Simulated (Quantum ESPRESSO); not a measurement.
# The (111) face of fcc Ca (6-atom slab): surface electronic structure

Wanted: the bands by layer, the work function or ionisation potential, and valence spectra of the (111) face of fcc Ca (6-atom slab).

Method: DFT, PBEsol, plane waves, ultrasoft GBRV pseudopotentials, scalar-relativistic, in Quantum ESPRESSO 7.5.

## Step 1: Starting point

The cell holds 6 atoms: 6 Ca. Cell: a = 3.952 Å, b = 3.952 Å, c = 32.132 Å, α = 90.0°, β = 90.0°, γ = 60.0°. It derives from Ca. How the cell was made: stoichiometric; both faces alike. Regions: L1, 1 atom (1 Ca); L2, 1 atom (1 Ca); L3, 1 atom (1 Ca); rest, 3 atoms (3 Ca). Vacuum lies along c.

## Step 2: Relaxation

Levels and vacuum steps follow bond lengths, so the atoms are relaxed first. 2 atoms are held to stand for the bulk.

Contents of relax.in:

```
&control
  calculation = 'relax'
  prefix = 'pes'
  outdir = './tmp'
  pseudo_dir = './pp'
  tprnfor = .true.
  nstep = 45
  forc_conv_thr = 0.00117
/
&system
  ibrav = 0
  nat = 6
  ntyp = 1
  ecutwfc = 40.0
  ecutrho = 200.0
  occupations = 'smearing'
  nbnd = 38
  smearing = 'fd'
  degauss = 0.00367
/
&electrons
  conv_thr = 3.6e-08
  mixing_beta = 0.3
  electron_maxstep = 120
  mixing_mode = 'local-TF'
/
&ions
/
ATOMIC_SPECIES
Ca 40.0780 ca_pbesol_v1.uspp.F.UPF
CELL_PARAMETERS angstrom
 3.951595536 0.000000000 0.000000000
 1.975797768 3.422182120 0.000000000
 0.000000000 0.000000000 32.132321222
ATOMIC_POSITIONS crystal
Ca 1.000000000 0.000000000 0.751029503
Ca 0.333333333 0.333333333 0.650617702
Ca 0.666666667 0.666666667 0.550205901 0 0 0
Ca 1.000000000 0.000000000 0.449794099 0 0 0
Ca 0.333333333 0.333333333 0.349382298
Ca 0.666666667 0.666666667 0.248970497
K_POINTS automatic
12 12 1 0 0 0
```

Started as:

```sh
$ OMP_NUM_THREADS=1 mpirun -n 4 pw.x -nk 4 -in relax.in > relax.out
```

The log of the run:

```text
Program PWSCF v.7.5 starts

     This program is part of the open-source Quantum ESPRESSO suite
     for quantum simulation of materials; please cite
         "P. Giannozzi et al., J. Phys.:Condens. Matter 21 395502 (2009);
         "P. Giannozzi et al., J. Phys.:Condens. Matter 29 465901 (2017);
         "P. Giannozzi et al., J. Chem. Phys. 152 154105 (2020);
          URL
     in publications or presentations arising from this work. More details at

     Parallel version (MPI & OpenMP), running on       4 processor cores
     Number of MPI processes:                 4
     Threads/MPI process:                     1

     MPI processes distributed on     1 nodes
     176321 MiB available memory on the printing compute node when the environment starts

     Current dimensions of program PWSCF are:
     Max number of different atomic species (ntypx) = 10
     Max number of k-points (npk) =  40000
     Max angular momentum in pseudopotentials (lmaxx) =  4
     Message from routine setup:
     using ibrav=0 with symmetry is DISCOURAGED, use correct ibrav instead

     K-points division:     npool     =       4
     Subspace diagonalization in iterative solution of the eigenvalue problem:
     a serial algorithm will be used

     G-vector sticks info
     --------------------
     sticks:   dense  smooth     PW     G-vecs:    dense   smooth      PW
     Sum         769     613    187               140145    99941   16761

     Using Slab Decomposition

     bravais-lattice index     =            0
     lattice parameter (alat)  =       7.4674  a.u.
     unit-cell volume          =    2932.3399 (a.u.)^3
     number of atoms/cell      =            6
     number of atomic types    =            1
     number of electrons       =        60.00
     number of Kohn-Sham states=           38
     kinetic-energy cutoff     =      40.0000  Ry
     charge density cutoff     =     200.0000  Ry
     scf convergence threshold =      3.6E-08
     mixing beta               =       0.3000
     number of iterations used =            8  local-TF  mixing
     energy convergence thresh.=      1.0E-04
     force convergence thresh. =      1.2E-03
     Exchange-correlation= SLA  PW   PSX  PSC
                           (   1   4  10   8   0   0   0)
     nstep                     =           45

     celldm(1)=   7.467433  celldm(2)=   0.000000  celldm(3)=   0.000000
     celldm(4)=   0.000000  celldm(5)=   0.000000  celldm(6)=   0.000000

     crystal axes: (cart. coord. in units of alat)
               a(1) = (   1.000000   0.000000   0.000000 )
               a(2) = (   0.500000   0.866025   0.000000 )
               a(3) = (   0.000000   0.000000   8.131480 )

     reciprocal axes: (cart. coord. in units 2 pi/alat)
               b(1) = (  1.000000 -0.577350  0.000000 )
               b(2) = (  0.000000  1.154701  0.000000 )
               b(3) = (  0.000000  0.000000  0.122979 )

     PseudoPot. # 1 for Ca read from file:
     ./pp/ca_pbesol_v1.uspp.F.UPF
     Pseudo is Ultrasoft + core correction, Zval = 10.0
     Generated by new atomic code, or converted to UPF format
     Using radial grid of  845 points,  6 beta functions with:
                l(1) =   0
                l(2) =   0
                l(3) =   1
                l(4) =   1
                l(5) =   2
                l(6) =   2
     Q(r) pseudized with  8 coefficients,  rinner =    1.500   1.500   1.500
                                                       1.500   1.500

     atomic species   valence    mass     pseudopotential
     Ca               10.00    40.07800     Ca( 1.00)

     12 Sym. Ops., with inversion, found ( 6 have fractional translation)

   Cartesian axes

     site n.     atom                  positions (alat units)
         1        Ca     tau(   1) = (   1.0000000   0.0000000   6.1069816  )
         2        Ca     tau(   2) = (   0.5000000   0.2886751   5.2904850  )
         3        Ca     tau(   3) = (   1.0000000   0.5773503   4.4739884  )
         4        Ca     tau(   4) = (   1.0000000   0.0000000   3.6574919  )
         5        Ca     tau(   5) = (   0.5000000   0.2886751   2.8409953  )
         6        Ca     tau(   6) = (   1.0000000   0.5773503   2.0244987  )

     number of k points=    19  Fermi-Dirac smearing, width (Ry)=  0.0037
                       cart. coord. in units 2pi/alat
        k(    1) = (   0.0000000   0.0000000   0.0000000), wk =   0.0138889
        k(    2) = (   0.0000000   0.0962250   0.0000000), wk =   0.0833333
        k(    3) = (   0.0000000   0.1924501   0.0000000), wk =   0.0833333
        k(    4) = (   0.0000000   0.2886751   0.0000000), wk =   0.0833333
        k(    5) = (   0.0000000   0.3849002   0.0000000), wk =   0.0833333
        k(    6) = (   0.0000000   0.4811252   0.0000000), wk =   0.0833333
        k(    7) = (   0.0000000  -0.5773503   0.0000000), wk =   0.0416667
        k(    8) = (   0.0833333   0.1443376   0.0000000), wk =   0.0833333
        k(    9) = (   0.0833333   0.2405626   0.0000000), wk =   0.1666667
        k(   10) = (   0.0833333   0.3367877   0.0000000), wk =   0.1666667
        k(   11) = (   0.0833333   0.4330127   0.0000000), wk =   0.1666667
        k(   12) = (   0.0833333  -0.6254628   0.0000000), wk =   0.1666667
        k(   13) = (   0.1666667   0.2886751   0.0000000), wk =   0.0833333
        k(   14) = (   0.1666667   0.3849002   0.0000000), wk =   0.1666667
        k(   15) = (   0.1666667  -0.6735753   0.0000000), wk =   0.1666667
        k(   16) = (   0.1666667  -0.5773503   0.0000000), wk =   0.0833333
        k(   17) = (   0.2500000  -0.7216878   0.0000000), wk =   0.0833333
        k(   18) = (   0.2500000  -0.6254628   0.0000000), wk =   0.1666667
        k(   19) = (   0.3333333  -0.5773503   0.0000000), wk =   0.0277778

     Dense  grid:   140145 G-vectors     FFT dimensions: (  36,  36, 288)

     Smooth grid:    99941 G-vectors     FFT dimensions: (  36,  36, 250)

     Estimated max dynamical RAM per process >     258.04 MB

     Estimated total dynamical RAM >     929.51 MB

     Initial potential from superposition of free atoms

     starting charge      59.9689, renormalised to      60.0000

     negative rho (up, down):  1.726E-05 0.000E+00
     Starting wfcs are   60 randomized atomic wfcs

     total cpu time spent up to now is        3.0 secs

     per-process dynamical memory:   130.2 Mb

     Self-consistent Calculation

     iteration #  1     ecut=    40.00 Ry     beta= 0.30
     Davidson diagonalization with overlap
     ethr =  1.00E-02,  avg # of iterations =  3.5

     total cpu time spent up to now is        6.5 secs

[...]
per-process dynamical memory:   144.7 Mb

     Self-consistent Calculation

[...]
End of self-consistent calculation

[...]
-0.8997  -0.6961  -0.3196   0.2094   0.8162   1.4308   1.90
[... cut ...]
[...]
k = 0.0833-0.6255 0.0000 ( 12475 PWs)   bands (ev):

[...]
k = 0.1667-0.6736 0.0000 ( 12475 PWs)   bands (ev):

[...]
k = 0.1667-0.5774 0.0000 ( 12452 PWs)   bands (ev):

[...]
k = 0.2500-0.7217 0.0000 ( 12472 PWs)   bands (ev):

[...]
k = 0.2500-0.6255 0.0000 ( 12481 PWs)   bands (ev):

[...]
k = 0.3333-0.5774 0.0000 ( 12456 PWs)   bands (ev):

[...]
the Fermi energy is     1.7648 ev

!    total energy              =    -449.00161173 Ry
[...]
smearing contrib. (-TS)   =      -0.00551069 Ry
     internal energy E=F+TS    =    -448.99610104 Ry

     The total energy is F=E-TS. E is the sum of the following terms:
     one-electron contribution =   -1840.81009299 Ry
     hartree contribution      =     914.79897203 Ry
     xc contribution           =     -69.70911875 Ry
     ewald contribution        =     546.72413867 Ry

     convergence has been achieved in  11 iterations

[...]
Forces acting on atoms (cartesian axes, Ry/au):

     atom    1 type  1   force =     0.00000000    0.00000000   -0.00042152
     atom    2 type  1   force =    -0.00000000    0.00000000   -0.00461884
     atom    3 type  1   force =    -0.00000000    0.00000000    0.00075077
     atom    4 type  1   force =     0.00000000   -0.00000000   -0.00075077
     atom    5 type  1   force =     0.00000000   -0.00000000    0.00461884
     atom    6 type  1   force =    -0.00000000    0.00000000    0.00042152

     Total force =     0.006559     Total SCF correction =     0.000027
     Energy error            =      7.1E-05 Ry
     Gradient error          =      4.6E-03 Ry/Bohr

     number of scf cycles    =  11
     number of bfgs steps    =  10

     energy             old  =    -449.0015409787 Ry
     energy             new  =    -449.0016117322 Ry

     CASE: energy            _new < energy            _old

     new trust radius        =       0.0312965828 bohr
     new conv_thr            =       0.0000000004 Ry

ATOMIC_POSITIONS (crystal)
Ca               1.0000000000        0.0000000000        0.7457442885
Ca               0.3333333330        0.3333333330        0.6514807709
Ca               0.6666666670        0.6666666670        0.5502059010    0   0   0
Ca               1.0000000000        0.0000000000        0.4497940990    0   0   0
Ca               0.3333333330        0.3333333330        0.3485192291
Ca               0.6666666670        0.6666666670        0.2542557115

     XML data file
     NEW-OLD atomic charge density approx. for the potential

[...]
per-process dynamical memory:   144.7 Mb

     Self-consistent Calculation

[...]
total energy              =    -449.00172254 Ry
     estimated scf accuracy    <       0.00000057 Ry

     iteration #  6     ecut=    40.00 Ry     beta= 0.30
     Davidson diagonalization with overlap
     ethr =  9.57E-10,  avg # of iterations =  2.6

     negative rho (up, down):  6.540E-06 0.000E+00

     total cpu time spent up to now is      435.2 secs

     total energy              =    -449.00172259 Ry
     estimated scf accuracy    <       0.00000036 Ry

     iteration #  7     ecut=    40.00 Ry     beta= 0.30
     Davidson diagonalization with overlap
     ethr =  5.98E-10,  avg # of iterations =  1.4

     negative rho (up, down):  8.161E-06 0.000E+00

     total cpu time spent up to now is      438.3 secs

     total energy              =    -449.00172259 Ry
     estimated scf accuracy    <       0.00000006 Ry

     iteration #  8     ecut=    40.00 Ry     beta= 0.30
     Davidson diagonalization with overlap
     ethr =  1.01E-10,  avg # of iterations =  4.9

     negative rho (up, down):  9.227E-06 0.000E+00

     total cpu time spent up to now is      442.1 secs

     total energy              =    -449.00172257 Ry
     estimated scf accuracy    <       0.00000009 Ry

     iteration #  9     ecut=    40.00 Ry     beta= 0.30
     Davidson diagonalization with overlap
     ethr =  1.01E-10,  avg # of iterations =  2.0

     negative rho (up, down):  1.064E-05 0.000E+00

     total cpu time spent up to now is      445.2 secs

     total energy              =    -449.00172257 Ry
     estimated scf accuracy    <          5.0E-09 Ry

     iteration # 10     ecut=    40.00 Ry     beta= 0.30
     Davidson diagonalization with overlap
     ethr =  8.33E-12,  avg # of iterations =  4.9

     negative rho (up, down):  1.150E-05 0.000E+00

     total cpu time spent up to now is      448.9 secs

     total energy              =    -449.00172256 Ry
     estimated scf accuracy    <          2.9E-09 Ry

     iteration # 11     ecut=    40.00 Ry     beta= 0.30
     Davidson diagonalization with overlap
     ethr =  4.81E-12,  avg # of iterations =  3.4

     negative rho (up, down):  1.135E-05 0.000E+00

     total cpu time spent up to now is      452.3 secs

     total energy              =    -449.00172257 Ry
     estimated scf accuracy    <          2.8E-09 Ry

     iteration # 12     ecut=    40.00 Ry     beta= 0.30
     Davidson diagonalization with overlap
     ethr =  4.62E-12,  avg # of iterations =  1.0

     negative rho (up, down):  1.132E-05 0.000E+00

     total cpu time spent up to now is      455.2 secs

     total energy              =    -449.00172256 Ry
     estimated scf accuracy    <          5.2E-10 Ry

     iteration # 13     ecut=    40.00 Ry     beta= 0.30
     Davidson diagonalization with overlap
     ethr =  8.63E-13,  avg # of iterations =  3.5

     negative rho (up, down):  1.138E-05 0.000E+00

     total cpu time spent up to now is      458.0 secs

     End of self-consistent calculation

[...]
k = 0.0000 0.2887 0.0000 ( 12591 PWs)   bands (ev):

[...]
k = 0.0000 0.3849 0.0000 ( 12565 PWs)   bands (ev):

[...]
2.3786   2.4885   2.5844   2.6045   2.7314   2.8138

          k = 0.0000 0.4811 0.0000 ( 12513 PWs)   bands (ev):

[...]
2.1250   2.3146   2.4373   2.4662   2.5056   2.6913

          k = 0.0000-0.5774 0.0000 ( 12466 PWs)   bands (ev):

[...]
2.0910   2.2667   2.3339   2.4447   2.4488   2.7091

          k = 0.0833 0.1443 0.0000 ( 12599 PWs)   bands (ev):

[...]
2.4716   2.8122   3.2391   3.4650   3.4885   3.5968

          k = 0.0833 0.2406 0.0000 ( 12598 PWs)   bands (ev):

[...]
2.5556   2.7793   3.0513   3.1163   3.1521   3.3179

          k = 0.0833 0.3368 0.0000 ( 12543 PWs)   bands (ev):

[...]
2.5409   2.5664   2.6889   2.7822   2.7883   2.9824

          k = 0.0833 0.4330 0.0000 ( 12536 PWs)   bands (ev):

   -40.4982 -40.4982 -40.1910 -40.1883 -40.0881 -40.0881 -21.6132 -21.6132
   -21.5621 -21.5621 -21.5052 -21.5052 -21.2919 -21.2887 -21.2594 -21.2377
   -21.2301 -21.2189 -21.1793 -21.1783 -21.1534 -21.1525 -21.1258 -21.1258
    -0.2146  -0.0476   0.2992   0.7988   1.3265   1.8269   1.9461   2.0566
     2.2198   2.4323   2.4686   2.5170   2.6435   2.6715

          k = 0.0833-0.6255 0.0000 ( 12475 PWs)   bands (ev):

   -40.4972 -40.4972 -40.1896 -40.1877 -40.0871 -40.0871 -21.6114 -21.6114
   -21.5733 -21.5733 -21.5086 -21.5086 -21.3028 -21.2971 -21.2557 -21.2424
   -21.2331 -21.2219 -21.1890 -21.1884 -21.1530 -21.1522 -21.1291 -21.1291
     0.5314   0.6506   0.9083   1.2077   1.3420   1.4333   1.6935   1.8950
     2.1346   2.2894   2.3852   2.4644   2.4704   2.6817

          k = 0.1667 0.2887 0.0000 ( 12545 PWs)   bands (ev):

   -40.5002 -40.5002 -40.1936 -40.1897 -40.0900 -40.0900 -2
```

Elapsed: 11 min, on 4 MPI ranks of Intel Xeon 6975P-C (Granite Rapids), shared host; 46 min of CPU time.

Step by step:

| step | energy less that of the first step (eV) | largest force (eV/Å) |
| --- | --- | --- |
| 1 | 0.0000 | 0.1630 |
| 2 | -0.0012 | 0.1609 |
| 3 | -0.0026 | 0.1563 |
| 4 | -0.0045 | 0.1512 |
| 5 | -0.0071 | 0.1436 |
| 6 | -0.0108 | 0.1321 |
| 7 | -0.0155 | 0.1137 |
| 8 | -0.0209 | 0.0855 |
| 9 | -0.0250 | 0.0884 |
| 10 | -0.0257 | 0.1066 |
| 11 | -0.0266 | 0.1188 |
| 12 | -0.0282 | 0.1264 |
| 13 | -0.0310 | 0.1312 |
| 14 | -0.0356 | 0.1298 |
| 15 | -0.0422 | 0.1132 |
| 16 | -0.0483 | 0.1072 |
| 17 | -0.0494 | 0.1145 |

The atoms that moved most (Å):

```csv
atom,dx,dy,dz,length
Ca1,0.000,0.000,-0.366,0.366
Ca6,0.000,0.000,0.366,0.366
Ca5,0.000,0.000,0.135,0.135
Ca2,0.000,0.000,-0.135,0.135
```

Final coordinates:

```xyz
6
Lattice="3.9516 0.0000 0.0000 1.9758 3.4222 0.0000 0.0000 0.0000 32.1323" Properties=species:S:1:pos:R:3
Ca    3.9516    0.0000   23.7668
Ca    1.9758    1.1407   20.7705
Ca    3.9516    2.2815   17.6794
Ca    3.9516    0.0000   14.4529
Ca    1.9758    1.1407   11.3618
Ca    3.9516    2.2815    8.3656
```

Numbers from this step:

```yaml
free_energy: -6109.0009 eV
fermi_energy: 1.785 eV
```

The relaxation ends 8.2 meV an atom lower, with a reported largest force of 0.11 eV/Å.

[end of part 1 of 3]

[Logs are printed without paths, hosts, clocks, repeated set-up lines and the standing remarks that a program may print on its own settings, such as how far it seeks lower states.]

[Hosts, paths, dates, database ids (printed as entryN), source tags and the programs' standing remarks are cut or masked in the printed files.]

[Maps of the electrostatic potential energy from the unnamed code leave out the sawtooth potential of an applied field or a dipole correction, so their vacuum need not be flat; work functions include it.]
